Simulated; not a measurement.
**Si_C in SiC (F-43m): charge-transition levels and formation energies**

Charge states of Si_C in SiC (F-43m), set against the band edges. Model: a cell of 54 host atoms with 1 C taken out and 1 Si put in.

Calculated with an electronic-structure code; place-levels on r2SCAN runs: charge-transition levels and formation energies with image-charge correction and potential alignment at the atomic sites.

**Measured values to reproduce.**

For SiC, cubic 3C zincblende (literature value), “Insight into the structural, elastic and electronic properties of a new orthorhombic 6O-SiC polytype” (2020, pmc:7200658) quotes earlier work: band gap (indirect gap) 2.4 eV [literature value; measurement temperature and method not stated].

Report form: the programs' logs are mostly left out.

## Step 1: Set-up

The cell holds 54 atoms: 28 Si and 26 C. Cell: a = 9.242 Å, b = 9.242 Å, c = 9.242 Å, α = 60.0°, β = 60.0°, γ = 60.0°. It derives from SiC (space group F-43m). Nearest the centre at fractional (0.417, 0.417, 0.417): Si28 at 0.00 Å, Si29 at 1.89 Å, Si45 at 1.89 Å, Si33 at 1.89 Å, Si27 at 1.89 Å, C46 at 3.08 Å, C34 at 3.08 Å, C30 at 3.08 Å.

Known beforehand: the electronic dielectric constant, 7.01, and the static one, 10.34, computed on the host (DFPT, PBEsol, on the LDA cell), and a cell off the functional's own equilibrium shifts the ionic part.

The cell's shortest repeat is 9.2 Å.

## Step 2: What was run first

Levels follow from differences of total energies between charge states, each relaxed by itself.

Random displacements of about 0.05 Å break the site symmetry at the start, so that the relaxation can reach a distorted minimum if there is one. Forces are taken on a 2×2×2 shifted mesh. The cell holds 2 electrons more than the neutral one, with a uniform background that keeps it neutral on the whole.

The sampling was tested on the host first: at the k-points planned (1x1x1 shifted 0.25 0.25 0.25) its energy lies 0.119 eV an atom from the dense-mesh value, so the final energies take a denser sampling.

One state's input; the others differ in charge, spin, start and seed, and in occupations where the table says so.

qm2.relax/input.yaml reads:

```yaml
crystal:
  lattice:
    - [0.0, 6.53484224, 6.53484224]
    - [6.53484224, 0.0, 6.53484224]
    - [6.53484224, 6.53484224, 0.0]
  atoms:
    - { symbol: Si, position: [0.0, 0.0, 0.0] }
    - { symbol: C, position: [0.08333333, 0.08333333, 0.08333333] }
[... 7 atom lines left out ...]
    - { symbol: C, position: [0.08333333, 0.41666667, 0.41666667] }
[... 1 atom line left out ...]
    - { symbol: C, position: [0.08333333, 0.41666667, 0.75] }
[... 3 atom lines left out ...]
    - { symbol: C, position: [0.08333333, 0.75, 0.41666667] }
[... 5 atom lines left out ...]
    - { symbol: C, position: [0.41666667, 0.08333333, 0.41666667] }
[... 1 atom line left out ...]
    - { symbol: C, position: [0.41666667, 0.08333333, 0.75] }
[... 1 atom line left out ...]
    - { symbol: C, position: [0.41666667, 0.41666667, 0.08333333] }
    - { symbol: Si, position: [0.33333333, 0.33333333, 0.33333333] }
    - { symbol: Si, position: [0.41666667, 0.41666667, 0.41666667] }
    - { symbol: Si, position: [0.33333333, 0.33333333, 0.66666667] }
    - { symbol: C, position: [0.41666667, 0.41666667, 0.75] }
[... 1 atom line left out ...]
    - { symbol: C, position: [0.41666667, 0.75, 0.08333333] }
    - { symbol: Si, position: [0.33333333, 0.66666667, 0.33333333] }
    - { symbol: C, position: [0.41666667, 0.75, 0.41666667] }
    - { symbol: Si, position: [0.33333333, 0.66666667, 0.66666667] }
[... 4 atom lines left out ...]
    - { symbol: C, position: [0.75, 0.08333333, 0.41666667] }
[... 3 atom lines left out ...]
    - { symbol: C, position: [0.75, 0.41666667, 0.08333333] }
    - { symbol: Si, position: [0.66666667, 0.33333333, 0.33333333] }
    - { symbol: C, position: [0.75, 0.41666667, 0.41666667] }
    - { symbol: Si, position: [0.66666667, 0.33333333, 0.66666667] }
[... 3 atom lines left out ...]
    - { symbol: Si, position: [0.66666667, 0.66666667, 0.33333333] }
[... 2 atom lines left out ...]
    - { symbol: C, position: [0.75, 0.75, 0.75] }
  host:
    repeats: [3, 3, 3]
    atoms:
      - { symbol: Si, position: [0.0, 0.0, 0.0] }
      - { symbol: C, position: [0.25, 0.25, 0.25] }
total_charge: -2
basis:
  ecutwfc: 500
  xc_grid: 2
hamiltonian:
  xc: r2scan
kpoints:
  mp_grid: { grid: [2, 2, 2], shift: [0.5, 0.5, 0.5] }
scf:
  occupations: { method: fixed }
  max_iter: 100
output:
  forces: true
  charged_corrections:
    epsilon: 7.01
    static_epsilon: 10.34
    defect_position: [0.416667, 0.416667, 0.416667]
relax:
  f_tol: 0.02
  max_steps: 80
  random_displacement: { amplitude: 0.05, seed: 5663 }
checkpoint:
  write: "../qm2.relax.run"
  compress: false
  write_wavefunctions: true
  write_every: 100000
```

On the command line:

```console
> dft run input.yaml --threads 4 --pin off --max-ram 7536MiB --backend cpu --events-out ev --progress --plain --runs-dir out
```

The run of this state that the levels use, under r2SCAN:

qm2.point/input.yaml reads:

```yaml
crystal:
  checkpoint: "../qm2.relax.run"
  host: checkpoint
total_charge: -2
basis:
  ecutwfc: 500
  xc_grid: 2
hamiltonian:
  xc: r2scan
kpoints:
  mp_grid: { grid: [2, 2, 2], shift: [0.5, 0.5, 0.5] }
scf:
  occupations: { method: fixed }
  max_iter: 100
output:
  forces: true
  eigenvalues: true
  charged_corrections:
    epsilon: 7.01
    static_epsilon: 10.34
    defect_position: [0.416667, 0.416667, 0.416667]
  eigenstates: { localisation: true }
  populations: true
  band_densities: [{ bands: [v1, v1] }, { bands: [c1, c1] }]
  write_density: true
  write_potential: true
  volumetric_format: npy
checkpoint:
  read: "../qm2.relax.run"
  write: "../qm2.point.run"
  compress: false
  write_wavefunctions: false
  write_every: 100000
```

Relaxations under r2SCAN at a 2×2×2 shifted mesh; times on 4 threads of Arm Neoverse V1, shared host:

```csv
charge,moment (μB),occupations,outcome,steps,largest displacement against the far atoms (Å),time
−2,0,fixed,converged,7,0.26,2.7 min
−1,1,fixed,converged,6,0.25,6.2 min
0,0,fixed,converged,5,0.24,2 min
+1,1,fixed,converged,6,0.27,7.1 min
+2,0,fixed,converged,11,0.30,4.2 min
−2,2,fixed,converged,8,0.28,7.8 min
+2,2,fixed,converged,6,0.30,6.2 min
```

Single points under r2SCAN at a 2×2×2 shifted mesh; times on 4 threads of Arm Neoverse V1, shared host:

```csv
charge,moment (μB),occupations,outcome,time
−2,0,fixed,converged,25 s
−1,1,fixed,converged,61 s
0,0,fixed,converged,24 s
+1,1,fixed,converged,58 s
+2,0,fixed,converged,22 s
−2,2,fixed,converged,59 s
+2,2,fixed,converged,52 s
```

Distances (Å) from Si28 to the nearest atoms after relaxation with r2SCAN:

```csv
charge,moment (μB),1.,2.,3.,4.,5.,6.
−2,0,Si 2.13,Si 2.13,Si 2.13,Si 2.14,C 3.12,C 3.12
−2,2,Si 2.13,Si 2.13,Si 2.13,Si 2.14,C 3.11,C 3.12
−1,1,Si 2.13,Si 2.13,Si 2.13,Si 2.13,C 3.13,C 3.13
0,0,Si 2.12,Si 2.12,Si 2.12,Si 2.12,C 3.13,C 3.13
+1,1,Si 2.13,Si 2.15,Si 2.16,Si 2.17,C 3.11,C 3.11
+2,0,Si 2.13,Si 2.18,Si 2.18,Si 2.22,C 3.09,C 3.09
+2,2,Si 2.18,Si 2.18,Si 2.18,Si 2.19,C 3.12,C 3.12
```

## Step 3: Levels against the band edges, r2SCAN

A charged cell interacts with its images and the background, and its potential has another zero than the host's. place-levels removes the first by a point-charge model, screened by the static dielectric constant since the ions have relaxed around the charge, and the second by comparing potentials at atoms far from the defect.

The host is a run of the defect-free crystal in the same cutoffs, grids and k-points, so that basis and sampling errors cancel in part in the differences. The host is run in a cell of 2 atoms on a matching mesh. Its band edges are searched through the zone by a band path, so the gap is smaller than, or equal to, that on the mesh. Chemical potentials are energies per atom of C (diamond) and Si (diamond), run with the same functional and cutoff. Carbon is taken as diamond, which semilocal functionals can put about 0.1 eV an atom over graphite.

levels.point.yaml reads:

```yaml
host:
  run: host.point.run
states: [qm2.point.run, qm1_M1.point.run, q0.point.run, qp1_M1.point.run, qp2.point.run, qm2_M2.point.run, qp2_M2.point.run]
geometry_from:
  qm2.point.run: qm2.relax.run
  qm1_M1.point.run: qm1_M1.relax.run
  q0.point.run: q0.relax.run
  qp1_M1.point.run: qp1_M1.relax.run
  qp2.point.run: qp2.relax.run
  qm2_M2.point.run: qm2_M2.relax.run
  qp2_M2.point.run: qp2_M2.relax.run
  host.point.run: host.relax.run
chemical_potentials:
  C:
    energy: -251.555749
    dataset: <sha256 of the dataset>
  Si:
    energy: -639.066011
    dataset: "<sha256 of the dataset>"
epsilon: 7.01
static_epsilon: 10.34
vertical:
  - { from: qm2.point.run, to: qm2.point_neutral.run }
  - { from: qm1_M1.point.run, to: qm1_M1.point_neutral.run }
  - { from: qp1_M1.point.run, to: qp1_M1.point_neutral.run }
  - { from: qp2.point.run, to: qp2.point_neutral.run }
  - { from: qm2_M2.point.run, to: qm2_M2.point_neutral.run }
  - { from: qp2_M2.point.run, to: qp2_M2.point_neutral.run }
```

On the command line:

```console
> dft place-levels levels.point.yaml -- --threads 4 --pin off --max-ram 7536MiB
```

Run time: 0.83 s. Hardware: 4 threads of Arm Neoverse V1, shared host.

Under r2SCAN the gap is 1.71 eV, (+2/+1) -0.08 (outside the gap) (with band filling), (+1/0) 0.32, (0/−1) 1.77 (outside the gap) (with band filling), (−1/−2) 1.75 (outside the gap) (with band filling) eV.

Levels between the charges placed, in eV above the valence top:

```csv
,gap (eV),(+2/+1),(+1/0),(0/−1),(−1/−2)
r2SCAN,1.71,-0.08,0.32,1.77,1.75
```

Corrections by state:

```csv
charge,moment (μB),image terms and alignment (eV),band filling (eV),ε used,"over the lowest of its charge, as the program ranks them, band filling apart (eV)"
+2,2.0,1.043,-0.124,10.34,0.000
+1,1.0,0.340,-,10.34,0.000
0,0.0,0.000,-,-,0.000
−1,1.0,0.024,-0.633,10.34,0.000
−2,0.0,0.405,-1.656,10.34,0.000
+2,0.0,1.018,-,10.34,0.020
−2,2.0,0.391,-,10.34,0.809
```

The charged structures listed were also run neutral, and place-levels reads from each pair, by the potential or the spins, how wide the charge is by which they differ; that can be the carrier of either run.

```csv
charge,rms radius (Å),spread where it is widest against the cell (Å),wide from (Å),reading
+2,2.1,1.24,1.31,narrow
+1,2.5,1.63,1.31,wide
−1,5.2,3.00,1.31,wide
−2,5.2,3.01,1.31,wide
```

The neutral runs of these pairs need not share the spin of the lowest neutral state, and very wide values only mean spread over the cell.

From the program's caveats on the states, each cut to its opening words:

- charge +2 (2 μB): it parts from the run that its charge is read beside by 2 carriers, of which the mean alone is read, by its potential at epsilon 7.01, taken for that of held [...]
- charge +2 (2 μB): a band-filling correction moves a carrier to the host's band edge, which changes its energy by -0.124 eV
- charge +2 (2 μB): its alignment with the host at atomic sites is doubtful: the mean over the far sites moves by -0.1204 eV from their farther parts to their nearer, more than [...]
- charge +2 (2 μB), +1 (1 μB), −1 (1 μB), −2 (2 μB): flagged: stability check not made
- charge +1 (1 μB): it parts from the run at its places by a charge that spreads by about 1.6 Å along one vector (1.3 Å or more is wide), by its potential at epsilon 7.01, taken [...]
- charge +1 (1 μB), +2, −2 (2 μB): filled levels lie above empty ones at the fixed electron count
- charge 0: its alignment with the host at atomic sites is doubtful: the mean over the far sites moves by +0.1525 eV from their farther parts to their nearer, more than [...]
- charge −1 (1 μB), −2: it parts from the run at its places by a charge that spreads by about 3 Å along one vector (1.3 Å or more is wide), by its potential at epsilon 7.01, taken for [...]
- charge −1 (1 μB): a band-filling correction moves a carrier to the host's band edge, which changes its energy by -0.633 eV
- charge −1 (1 μB): its alignment with the host at atomic sites is doubtful: the mean over the far sites moves by +0.1247 eV from their farther parts to their nearer, more than [...]
- charge −2: a band-filling correction moves a carrier to the host's band edge, which changes its energy by -1.656 eV
- charge −2: its alignment with the host at atomic sites is doubtful: the mean over the far sites moves by +0.0967 eV from their farther parts to their nearer, more than [...]
- charge +2: it parts from the run at its places by a charge that spreads by about 1.8 Å along one vector (1.3 Å or more is wide), by its potential at epsilon 7.01, taken [...]
- charge +2: its alignment with the host at atomic sites is doubtful: the mean over the far sites moves by -0.0938 eV from their farther parts to their nearer, more than [...]

Chemical potentials of the elements' reference phases, run alike. Formation energies (elemental references), with the Fermi level at the valence top and at the conduction bottom (gap 1.71 eV):

```csv
charge,at valence top (eV),at conduction bottom (eV),correction included (eV)
+2,4.67,8.09,0.92
+1,4.59,6.30,0.34
0,4.91,4.91,0.00
−1,6.68,4.97,-0.61
−2,8.43,5.01,-1.25
```

(Fermi level (eV), lowest formation energy (eV)): (0.00, 4.59), (0.16, 4.75), (0.31, 4.90), (0.47, 4.91), (0.62, 4.91), (0.78, 4.91), (0.93, 4.91), (1.09, 4.91), (1.25, 4.91), (1.40, 4.91), (1.56, 4.91), (1.71, 4.91)

## Step 4: Placing the levels, PBEsol

PBEsol on the same structure is run to see how far the result rests on the functional, though not on the errors that semilocal functionals share.

qm2.pbesol/input.yaml, as its differences from qm2.point/input.yaml of step 2:

```diff
@@ -5,6 +5,6 @@
 basis:
-  ecutwfc: 500
+  ecutwfc: 420
   xc_grid: 2
 hamiltonian:
-  xc: r2scan
+  xc: pbesol
 kpoints:
@@ -12,3 +12,3 @@
 scf:
-  occupations: { method: fixed }
+  occupations: { method: fermi_dirac, width: 0.01 }
   max_iter: 100
@@ -28,4 +28,3 @@
 checkpoint:
-  read: "../qm2.relax.run"
-  write: "../qm2.point.run"
+  write: "../qm2.pbesol.run"
   compress: false
```

Run time: 27 s. Hardware: 4 threads; peak memory 1.9 GiB.

levels.pbesol.yaml reads:

```yaml
host:
  run: host.pbesol.run
  levels_from: { run: edges.pbesol.run }
states: [qm2.pbesol.run, qm1_M1.pbesol.run, q0.pbesol.run, qp1_M1.pbesol.run, qp2.pbesol.run, qm2_M2.pbesol.run, qp2_M2.pbesol.run]
geometry_from:
  qm2.pbesol.run: qm2.relax.run
  qm1_M1.pbesol.run: qm1_M1.relax.run
  q0.pbesol.run: q0.relax.run
  qp1_M1.pbesol.run: qp1_M1.relax.run
  qp2.pbesol.run: qp2.relax.run
  qm2_M2.pbesol.run: qm2_M2.relax.run
  qp2_M2.pbesol.run: qp2_M2.relax.run
  host.pbesol.run: host.relax.run
chemical_potentials:
  C:
    energy: -246.667945
    dataset: <sha256 of the dataset>
  Si:
    energy: -621.491642
    dataset: "<sha256 of the dataset>"
```

On the command line:

```console
> dft place-levels levels.pbesol.yaml -- --threads 4 --pin off --max-ram 7536MiB
```

Wall time 0.46 s (4 threads).

Under PBEsol the gap is 1.24 eV, (+2/+1) 0.00 (with band filling), (+1/0) 0.32, (0/−1) 1.28 (outside the gap) (with band filling), (−1/−2) 1.26 (outside the gap) (with band filling) eV; the stage before (r2SCAN) gave a gap of 1.71 eV and levels within 0.49 eV of these.

## Step 5: What a wrong or other choice does

The levels are placed again with one choice changed, to see how much they rest on it.

levels.try0.yaml is levels.point.yaml with these lines changed:

```diff
-epsilon: 7.01
-static_epsilon: 10.34
+epsilon: 500.0
+static_epsilon: 500.0
```

On the command line:

```console
> dft place-levels levels.try0.yaml -- --threads 4 --pin off --max-ram 7536MiB
```

The job ended after 0.79 s (4 threads of Arm Neoverse V1, shared host).

The change: a very large dielectric constant, which removes the point-charge term and changes the alignment.

Levels in eV above the valence top; the changed ones are not the defect's:

```csv
,gap (eV),(+2/+1),(+1/0),(0/−1),(−1/−2)
changed,1.71,0.28,0.48,1.77,1.75
as set up,1.71,-0.08,0.32,1.77,1.75
```

The largest shift is 0.36 eV, band-filling terms included.

## Step 6: The ladder

Levels between neighbouring charges, in eV above each run's own valence top:

```csv
,gap (eV),(+2/+1),(+1/0),(0/−1),(−1/−2),CPU time a state at this stage (restarts are quicker than cold starts)
"r2SCAN, 2×2×2 shifted mesh",1.71,-0.08,0.32,1.77,1.75,2.8 min
"PBEsol on r2SCAN structures, 2×2×2 shifted mesh",1.24,0.00,0.32,1.28,1.26,2.9 min
```

## Step 7: What came out

* gap of the host: 1.71 eV (r2SCAN)
* level (plus 2/plus 1): 0.08 eV below the valence top (-0.20 eV above the valence top without the band-filling term)
* level (plus 1/0): 0.32 eV above the valence top
* level (0/minus 1): 1.77 eV above the valence top, past the conduction bottom, not a change between lowest states (2.40 eV above the valence top without the band-filling term)
* level (minus 1/minus 2): 1.75 eV above the valence top, past the conduction bottom, not a change between lowest states (2.78 eV above the valence top without the band-filling term)
* lowest of the charges placed, just above the valence top (0.02 eV): +1
* lowest of the charges placed, just below the conduction bottom (0.02 eV): 0
* lowest formation energy at mid-gap of the charges run, elemental references: 4.91 eV

Of the charges placed (−2, −1, 0, +1 and +2), the lowest changes at 0.32 eV (+1/0) above the valence top, in a gap of 1.71 eV. (+1/0) lies nearer to a band edge than the share of the finite-size correction in it (0.34 eV), and that correction holds for a localised charge alone. States placed: +2 at 2 μB and 0 μB; +1 at 1 μB; 0 at 0 μB; −1 at 1 μB; −2 at 0 μB and 2 μB. Other spin states or structures, where not listed, weren't placed. The program finds carriers beyond a band edge of the host and adds a band-filling term at charge −2 (-1.66 eV), −1 (-0.63 eV) and +2 (-0.12 eV); steps to such a charge show no bound level, and a defect level inside a band would be read the same way. The program doubts the alignment of potentials for at least one state, a sign that the cell is small. What this leaves open: r2SCAN makes the gap too small and tends to spread out bound carriers.

Calculation against experiment:

| quantity | measured | PBEsol | r2SCAN |
| --- | --- | --- | --- |
| band gap (least gap of the host) (eV) | 2.4 | 1.24 (-1.16 eV) | 1.71 (-0.69 eV) |

Measured values from pmc:7200658 (2020).

Verdict: For the band gap, of the levels listed nearest comes r2SCAN (-0.69 eV, a clear miss) and farthest PBEsol (-1.16 eV, a clear miss). Local and semilocal functionals usually give gaps below the measured ones. Zero-point and thermal motion shift the measured gap.

[Logs are printed without paths, hosts, clocks, repeated set-up lines and the standing remarks that a program may print on its own settings, such as how far it seeks lower states.]

[Hosts, paths, dates, database ids (printed as entryN), source tags and the programs' standing remarks are cut or masked in the printed files.]

[Where a table of states has a column of steps, it counts the stored structures, which are thinned; the runs took as many ionic steps or more.]

[A defect's name tells the site on which it was built; relaxed atoms can leave that site.]

[For some hosts the program warned that the k-mesh of the response run may be too coarse for force constants and the static dielectric constant; such warnings are not shown here.]
